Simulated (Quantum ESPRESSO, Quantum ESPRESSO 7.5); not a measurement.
**Cu: work function by face**

Aim: the work function of the low-index faces of Cu, their order, and how far the functional matters.

Method: plane-wave DFT, PBE, PseudoDojo norm-conserving pseudopotentials (geometry by pw.x at PBE, GBRV ultrasoft), in Quantum ESPRESSO 7.5.

The experiments to compare with:

For Cu (clean single-crystal faces), “Anisotropic work function of elemental crystals” (2019, arxiv:1902.07811) quotes earlier work: work function of (111) (clean (111) face) 4.9 eV; work function of (100) (clean (100) face) 4.73 eV; work function of (110) (clean (110) face) 4.56 eV.

Most raw output is cut from this account.

In doubt: a PseudoDojo file used here is known to give poor structures and forces (steps 3, 4, 8, 9), which bears on pressures, cells, forces and phonons.

## 1. The structure

The cell holds 5 atoms: 5 Cu. Cell: a = 2.553 Å, b = 2.553 Å, c = 24.337 Å, α = 90.0°, β = 90.0°, γ = 60.0°. It derives from Cu. Vacuum lies along c.

## 2. Relaxing the ions of (111), PBE

The free layers are relaxed; atoms flagged 0 0 0 stay at their bulk places.

Input file 111.relax.in:

```
&control
  prefix = '111.relax'
  outdir = './out'
  pseudo_dir = './pseudo'
  nstep = 40
  forc_conv_thr = 0.001
  calculation = 'relax'
/
&system
  ibrav = 0
  nat = 5
  ntyp = 1
  ecutwfc = 40
  ecutrho = 200
  occupations = 'smearing'
  smearing = 'mv'
  degauss = 0.02
/
&electrons
  conv_thr = 1e-07
  mixing_beta = 0.4
  electron_maxstep = 120
  mixing_mode = 'local-TF'
/
&ions
/
ATOMIC_SPECIES
  Cu  63.5460  cu_pbe_v1.2.uspp.F.UPF
CELL_PARAMETERS angstrom
  2.55265548008344 0.00000000000000 0.00000000000000
  1.27632774004172 2.21066449286182 0.00000000000000
  0.00000000000000 0.00000000000000 24.33693788709819
ATOMIC_POSITIONS crystal
  Cu  0.666666666700 0.666666666700 0.328718429455
  Cu  0.000000000000 0.000000000000 0.414359214728
  Cu  0.333333333300 0.333333333300 0.500000000000 0 0 0
  Cu  0.666666666700 0.666666666700 0.585640785272
  Cu  0.000000000000 0.000000000000 0.671281570545
K_POINTS automatic
  12 12 1 0 0 0
```

On the command line:

```console
$ OMP_NUM_THREADS=1 mpirun -n 4 pw.x -nk 4 -in 111.relax.in > 111.relax.out
```

It took 45 s on 4 MPI ranks of Arm Neoverse V2, shared host; peak memory 0.45 GiB; 3 min of CPU time.

The forces lay under the threshold from the start, so no ionic step was taken.

 On the free atoms the largest force ends at 0.012 eV/Å.

This step gave:

* free energy: -27467.7291 eV
* Fermi energy: 4.223 eV

## 3. SCF with pw.x of (111), PBE

Both faces of the slab are alike, so a plain periodic cell serves and symmetry is kept.

Level of this step: plane-wave DFT, PBE, PseudoDojo norm-conserving pseudopotentials (Quantum ESPRESSO 7.5).

Input file 111.pbe.in:

```
&control
  prefix = '111.pbe'
  outdir = './out'
  pseudo_dir = './pseudo'
  calculation = 'scf'
  tprnfor = .true.
/
&system
  ibrav = 0
  nat = 5
  ntyp = 1
  ecutwfc = 84
  ecutrho = 336
  occupations = 'smearing'
  smearing = 'mv'
  degauss = 0.02
/
&electrons
  conv_thr = 1e-07
  mixing_beta = 0.4
  electron_maxstep = 120
  mixing_mode = 'local-TF'
/
ATOMIC_SPECIES
  Cu  63.5460  Cu.dojo-sr-pbe-0.4.1-standard.upf
CELL_PARAMETERS angstrom
  2.55265548008344 0.00000000000000 0.00000000000000
  1.27632774004172 2.21066449286182 0.00000000000000
  0.00000000000000 0.00000000000000 24.33693788709819
ATOMIC_POSITIONS crystal
  Cu  0.666666493462 0.666667013077 0.328718427761
  Cu  0.000000000000 0.000000000000 0.414359213880
  Cu  0.333333275598 0.333333448803 0.499999989511
  Cu  0.666666493462 0.666667013077 0.585640775631
  Cu  0.000000000000 0.000000000000 0.671281561750
K_POINTS automatic
  12 12 1 0 0 0
```

On the command line:

```console
$ OMP_NUM_THREADS=1 mpirun -n 4 pw.x -nk 4 -in 111.pbe.in > 111.pbe.out
```

Run time: 78 s. Hardware: 4 MPI ranks; peak memory 0.79 GiB; 5.2 min of CPU time.

Read from the output:

```
free energy  : -25796.5495 eV
Fermi energy : 4.779 eV
```

## 4. Electrostatic potential of (111)

plot_num = 11 writes the bare and Hartree potential. It leaves out exchange and correlation, which fade slowly, so it flattens close to the surface.

Input file 111.pbe.pot.in:

```
&inputpp
  prefix = '111.pbe'
  outdir = './out'
  filplot = '111.pbe.pot.dat'
  plot_num = 11
/
```

On the command line:

```console
$ OMP_NUM_THREADS=1 mpirun -n 4 pp.x -in 111.pbe.pot.in > 111.pbe.pot.out
```

Elapsed: 0.71 s, on 4 MPI ranks; peak memory 0.09 GiB; 2.5 s of CPU time.

This step gave:

| Quantity | Value |
| --- | --- |
| work function of the upper face | 4.792 eV |
| slope of the potential above | -6.70e-4 eV/Å |
| upper vacuum line continued to the top atoms, over the Fermi level | 4.796 eV |
| work function of the lower face | 4.792 eV |
| slope of the potential below | 4.50e-4 eV/Å |
| lower vacuum line continued to the bottom atoms, over the Fermi level | 4.795 eV |

The potential energy, planar mean oscillates, so the rows of the table below give means over windows of 2.07 Å about each position, cut where the curve ends. Its maxima inside the range that stand out by 2 % of the span (Å: eV): 9.0: -0.00824, 11.1: -0.0172, 13.3: -0.0172, 15.3: -0.00818. Its minima: 8.0: -25.4, 10.1: -25.7, 12.2: -25.6, 14.2: -25.7, 16.3: -25.4.

Electrostatic potential energy of an electron; zero at the Fermi level. Potential energy, planar mean against z; means over each step:

z (Å), potential energy, planar mean (eV) and a bar from the least value:
```
     1.03        4.8 ##############################
     3.10        4.8 ##############################
     5.17        4.7 ##############################
     7.24       -6.6 #######
     9.31      -10.0 
    11.38       -9.9 
    13.45      -10.0 
    15.52       -9.9 
    17.59        0.1 ####################
    19.66        4.8 ##############################
    21.73        4.8 ##############################
    23.80        4.8 ##############################
```

## 5. Ground state of (111), LDA

The same atoms under a second functional.

Level of this step: plane-wave DFT, LDA, PseudoDojo norm-conserving pseudopotentials (Quantum ESPRESSO 7.5).

111.lda.in is the input of step 3 with these lines changed:

```diff
@@ -1,3 +1,3 @@
 &control
-  prefix = '111.pbe'
+  prefix = '111.lda'
   outdir = './out'
@@ -24,3 +24,3 @@
 ATOMIC_SPECIES
-  Cu  63.5460  Cu.dojo-sr-pbe-0.4.1-standard.upf
+  Cu  63.5460  Cu.dojo-sr-lda-0.4.1-standard.upf
 CELL_PARAMETERS angstrom
```

On the command line:

```console
$ OMP_NUM_THREADS=1 mpirun -n 4 pw.x -nk 4 -in 111.lda.in > 111.lda.out
```

The job ended after 75 s (4 MPI ranks; peak memory 0.79 GiB).

Numbers from this step:

```
free energy  : -25775.9961 eV
Fermi energy : 4.383 eV
```

## 6. Potential by pp.x of (111)

Input file 111.lda.pot.in:

```
&inputpp
  prefix = '111.lda'
  outdir = './out'
  filplot = '111.lda.pot.dat'
  plot_num = 11
/
```

On the command line:

```console
$ OMP_NUM_THREADS=1 mpirun -n 4 pp.x -in 111.lda.pot.in > 111.lda.pot.out
```

The job ended after 0.69 s (4 MPI ranks; peak memory 0.11 GiB).

Numbers from this step:

- work function of the upper face: 5.155 eV
- slope of the potential above: -1.19e-4 eV/Å
- upper vacuum line continued to the top atoms, over the Fermi level: 5.156 eV
- work function of the lower face: 5.155 eV
- slope of the potential below: 7.33e-5 eV/Å
- lower vacuum line continued to the bottom atoms, over the Fermi level: 5.156 eV

On (111) the work function under LDA lies +0.36 eV from PBE's.

## 7. Relaxation with pw.x of (100), PBE

Level of this step: plane-wave DFT, PBE, GBRV ultrasoft pseudopotentials (Quantum ESPRESSO 7.5).

Input file 100.relax.in:

```
&control
  prefix = '100.relax'
  outdir = './out'
  pseudo_dir = './pseudo'
  nstep = 40
  forc_conv_thr = 0.001
  calculation = 'relax'
/
&system
  ibrav = 0
  nat = 5
  ntyp = 1
  ecutwfc = 40
  ecutrho = 200
  occupations = 'smearing'
  smearing = 'mv'
  degauss = 0.02
/
&electrons
  conv_thr = 1e-07
  mixing_beta = 0.4
  electron_maxstep = 120
  mixing_mode = 'local-TF'
/
&ions
/
ATOMIC_SPECIES
  Cu  63.5460  cu_pbe_v1.2.uspp.F.UPF
CELL_PARAMETERS angstrom
  2.55265548008344 0.00000000000000 0.00000000000000
  0.00000000000000 2.55265548008344 0.00000000000000
  0.00000000000000 0.00000000000000 23.22000000000000
ATOMIC_POSITIONS crystal
  Cu  0.000000000000 0.000000000000 0.344530577089
  Cu  0.500000000000 0.500000000000 0.422265288544
  Cu  0.000000000000 0.000000000000 0.500000000000 0 0 0
  Cu  0.500000000000 0.500000000000 0.577734711456
  Cu  0.000000000000 0.000000000000 0.655469422911
K_POINTS automatic
  12 12 1 0 0 0
```

On the command line:

```console
$ OMP_NUM_THREADS=1 mpirun -n 4 pw.x -nk 4 -in 100.relax.in > 100.relax.out
```

Elapsed: 2.3 min, on 4 MPI ranks; peak memory 0.52 GiB; 9.1 min of CPU time.

The steps of the relaxation:

| step | energy less that of the first step (eV) | largest force (eV/Å) |
| --- | --- | --- |
| 1 | 0.0000 | 0.2461 |
| 2 | -0.0025 | 0.2015 |
| 3 | -0.0047 | 0.1371 |
| 4 | -0.0066 | 0.0594 |
| 5 | -0.0070 | 0.0199 |

The atoms that moved most (Å):

| atom | dx | dy | dz | length |
| --- | --- | --- | --- | --- |
| Cu2 | 0.000 | 0.000 | -0.025 | 0.025 |
| Cu4 | 0.000 | 0.000 | 0.025 | 0.025 |
| Cu5 | 0.000 | 0.000 | -0.010 | 0.010 |
| Cu1 | 0.000 | 0.000 | 0.010 | 0.010 |

Final coordinates:

```xyz
5
Lattice="2.5527 0.0000 0.0000 0.0000 2.5527 0.0000 0.0000 0.0000 23.2200" Properties=species:S:1:pos:R:3
Cu    0.0000    0.0000    8.0100
Cu    1.2763    1.2763    9.7803
Cu    0.0000    0.0000   11.6100
Cu    1.2763    1.2763   13.4397
Cu    0.0000    0.0000   15.2100
```

The relaxation lowers the energy by 1 meV an atom. On the free atoms the largest force ends at 0.020 eV/Å.

Read from the output:

| Quantity | Value |
| --- | --- |
| free energy | -27467.4798 eV |
| Fermi energy | 3.572 eV |

## 8. SCF with pw.x of (100), PBE

Level of this step: plane-wave DFT, PBE, PseudoDojo norm-conserving pseudopotentials (Quantum ESPRESSO 7.5).

Input file 100.pbe.in:

```
&control
  prefix = '100.pbe'
  outdir = './out'
  pseudo_dir = './pseudo'
  calculation = 'scf'
  tprnfor = .true.
/
&system
  ibrav = 0
  nat = 5
  ntyp = 1
  ecutwfc = 84
  ecutrho = 336
  occupations = 'smearing'
  smearing = 'mv'
  degauss = 0.02
/
&electrons
  conv_thr = 1e-07
  mixing_beta = 0.4
  electron_maxstep = 120
  mixing_mode = 'local-TF'
/
ATOMIC_SPECIES
  Cu  63.5460  Cu.dojo-sr-pbe-0.4.1-standard.upf
CELL_PARAMETERS angstrom
  2.55265548008344 0.00000000000000 0.00000000000000
  0.00000000000000 2.55265548008344 0.00000000000000
  0.00000000000000 0.00000000000000 23.22000000000000
ATOMIC_POSITIONS crystal
  Cu  0.000000000000 0.000000000000 0.344963057200
  Cu  0.500000000000 0.500000000000 0.421202840400
  Cu  0.000000000000 0.000000000000 0.500000000000
  Cu  0.500000000000 0.500000000000 0.578797159600
  Cu  0.000000000000 0.000000000000 0.655036942800
K_POINTS automatic
  12 12 1 0 0 0
```

On the command line:

```console
$ OMP_NUM_THREADS=1 mpirun -n 4 pw.x -nk 4 -in 100.pbe.in > 100.pbe.out
```

It took 1.8 min on 4 MPI ranks; peak memory 0.98 GiB.

Numbers from this step:

| Item | Value |
| --- | --- |
| free energy | -25796.3114 eV |
| Fermi energy | 4.079 eV |

## 9. Electrostatic potential of (100)

Input file 100.pbe.pot.in:

```
&inputpp
  prefix = '100.pbe'
  outdir = './out'
  filplot = '100.pbe.pot.dat'
  plot_num = 11
/
```

On the command line:

```console
$ OMP_NUM_THREADS=1 mpirun -n 4 pp.x -in 100.pbe.pot.in > 100.pbe.pot.out
```

Elapsed: 0.72 s, on 4 MPI ranks; peak memory 0.11 GiB; 2.6 s of CPU time.

Numbers from this step:

- work function of the upper face: 4.516 eV
- slope of the potential above: -5.38e-4 eV/Å
- upper vacuum line continued to the top atoms, over the Fermi level: 4.519 eV
- work function of the lower face: 4.516 eV
- slope of the potential below: 3.96e-4 eV/Å
- lower vacuum line continued to the bottom atoms, over the Fermi level: 4.519 eV

The potential energy, planar mean oscillates, so the rows of the table below give means over windows of 1.81 Å about each position, cut where the curve ends. Its maxima inside the range that stand out by 2 % of the span (Å: eV): 8.9: -1.94, 10.7: -1.48, 12.6: -1.48, 14.4: -1.94. Its minima: 8.0: -21.5, 9.8: -21.8, 11.6: -21.7, 13.4: -21.8, 15.2: -21.5.

Electrostatic potential energy of an electron; zero at the Fermi level. Table of potential energy, planar mean by z; means over each step:

| z (Å) | potential energy, planar mean (eV) |
| --- | --- |
| 0.91 | 4.52 |
| 2.71 | 4.52 |
| 4.52 | 4.51 |
| 6.33 | 3.43 |
| 8.14 | -9.77 |
| 9.95 | -10.0 |
| 11.76 | -9.92 |
| 13.57 | -10.1 |
| 15.38 | -9.22 |
| 17.20 | 4.03 |
| 19.00 | 4.51 |
| 20.81 | 4.52 |
| 22.62 | 4.52 |

## 10. Ground state of (100), LDA

Level of this step: plane-wave DFT, LDA, PseudoDojo norm-conserving pseudopotentials (Quantum ESPRESSO 7.5).

100.lda.in is the input of step 8 with these lines changed:

```diff
@@ -1,3 +1,3 @@
 &control
-  prefix = '100.pbe'
+  prefix = '100.lda'
   outdir = './out'
@@ -24,3 +24,3 @@
 ATOMIC_SPECIES
-  Cu  63.5460  Cu.dojo-sr-pbe-0.4.1-standard.upf
+  Cu  63.5460  Cu.dojo-sr-lda-0.4.1-standard.upf
 CELL_PARAMETERS angstrom
```

On the command line:

```console
$ OMP_NUM_THREADS=1 mpirun -n 4 pw.x -nk 4 -in 100.lda.in > 100.lda.out
```

Wall time 1.8 min (4 MPI ranks); peak memory 0.98 GiB; 7.2 min of CPU time.

This step gave:

```
free energy  : -25775.6568 eV
Fermi energy : 3.685 eV
```

## 11. Potential by pp.x of (100)

Input file 100.lda.pot.in:

```
&inputpp
  prefix = '100.lda'
  outdir = './out'
  filplot = '100.lda.pot.dat'
  plot_num = 11
/
```

On the command line:

```console
$ OMP_NUM_THREADS=1 mpirun -n 4 pp.x -in 100.lda.pot.in > 100.lda.pot.out
```

Wall time 0.7 s (4 MPI ranks); peak memory 0.11 GiB.

This step gave:

```
work function of the upper face                                       : 4.879 eV
slope of the potential above                                          : -9.68e-5 eV/Å
upper vacuum line continued to the top atoms, over the Fermi level    : 4.879 eV
work function of the lower face                                       : 4.879 eV
slope of the potential below                                          : 6.70e-5 eV/Å
lower vacuum line continued to the bottom atoms, over the Fermi level : 4.879 eV
```

On (100) the work function under LDA lies +0.36 eV from PBE's.

## 12. Relaxing the ions of (110), PBE

Level of this step: plane-wave DFT, PBE, GBRV ultrasoft pseudopotentials (Quantum ESPRESSO 7.5).

System of this step: Cu(110), 7 layers. The cell holds 7 atoms: 7 Cu. Its edges and angles: a = 3.610 Å, b = 2.553 Å, c = 23.658 Å, α = 90.0°, β = 90.0°, γ = 90.0°. It derives from Cu. Vacuum lies along c.

Input file 110.relax.in:

```
&control
  prefix = '110.relax'
  outdir = './out'
  pseudo_dir = './pseudo'
  nstep = 40
  forc_conv_thr = 0.001
  calculation = 'relax'
/
&system
  ibrav = 0
  nat = 7
  ntyp = 1
  ecutwfc = 40
  ecutrho = 200
  occupations = 'smearing'
  smearing = 'mv'
  degauss = 0.02
/
&electrons
  conv_thr = 1e-07
  mixing_beta = 0.4
  electron_maxstep = 120
  mixing_mode = 'local-TF'
/
&ions
/
ATOMIC_SPECIES
  Cu  63.5460  cu_pbe_v1.2.uspp.F.UPF
CELL_PARAMETERS angstrom
  3.61000000000000 0.00000000000000 0.00000000000000
  0.00000000000000 2.55265548008344 0.00000000000000
  0.00000000000000 0.00000000000000 23.65796644025031
ATOMIC_POSITIONS crystal
  Cu  0.000000000000 0.000000000000 0.338152479006
  Cu  0.500000000000 0.500000000000 0.392101652670
  Cu  0.000000000000 0.000000000000 0.446050826335 0 0 0
  Cu  0.500000000000 0.500000000000 0.500000000000 0 0 0
  Cu  0.000000000000 0.000000000000 0.553949173665 0 0 0
  Cu  0.500000000000 0.500000000000 0.607898347330
  Cu  0.000000000000 0.000000000000 0.661847520994
K_POINTS automatic
  8 12 1 0 0 0
```

On the command line:

```console
$ OMP_NUM_THREADS=1 mpirun -n 4 pw.x -nk 4 -in 110.relax.in > 110.relax.out
```

Wall time 9 min (4 MPI ranks); peak memory 0.86 GiB; 36 min of CPU time.

The steps of the relaxation:

| step | energy less that of the first step (eV) | largest force (eV/Å) |
| --- | --- | --- |
| 1 | 0.0000 | 0.3896 |
| 2 | -0.0099 | 0.3531 |
| 3 | -0.0188 | 0.2786 |
| 4 | -0.0292 | 0.1847 |
| 5 | -0.0375 | 0.0447 |
| 6 | -0.0382 | 0.0097 |

The atoms that moved most (Å):

| atom | dx | dy | dz | length |
| --- | --- | --- | --- | --- |
| Cu6 | 0.000 | 0.000 | 0.056 | 0.056 |
| Cu2 | 0.000 | 0.000 | -0.056 | 0.056 |
| Cu1 | 0.000 | 0.000 | 0.046 | 0.046 |
| Cu7 | 0.000 | 0.000 | -0.046 | 0.046 |

The relaxation lowers the energy by 5 meV an atom. On the free atoms the largest force ends at 0.010 eV/Å.

Read from the output:

| Property | Result |
| --- | --- |
| free energy | -38454.3570 eV |
| Fermi energy | 3.401 eV |

(Part 1 of 2 ends here.)

[Logs are printed without paths, hosts, clocks, repeated set-up lines and the standing remarks that a program may print on its own settings, such as how far it seeks lower states.]

[Hosts, paths, dates, database ids (printed as entryN), source tags and the programs' standing remarks are cut or masked in the printed files.]

[Maps of the electrostatic potential energy from the unnamed code leave out the sawtooth potential of an applied field or a dipole correction, so their vacuum need not be flat; planar profiles and work functions include it.]
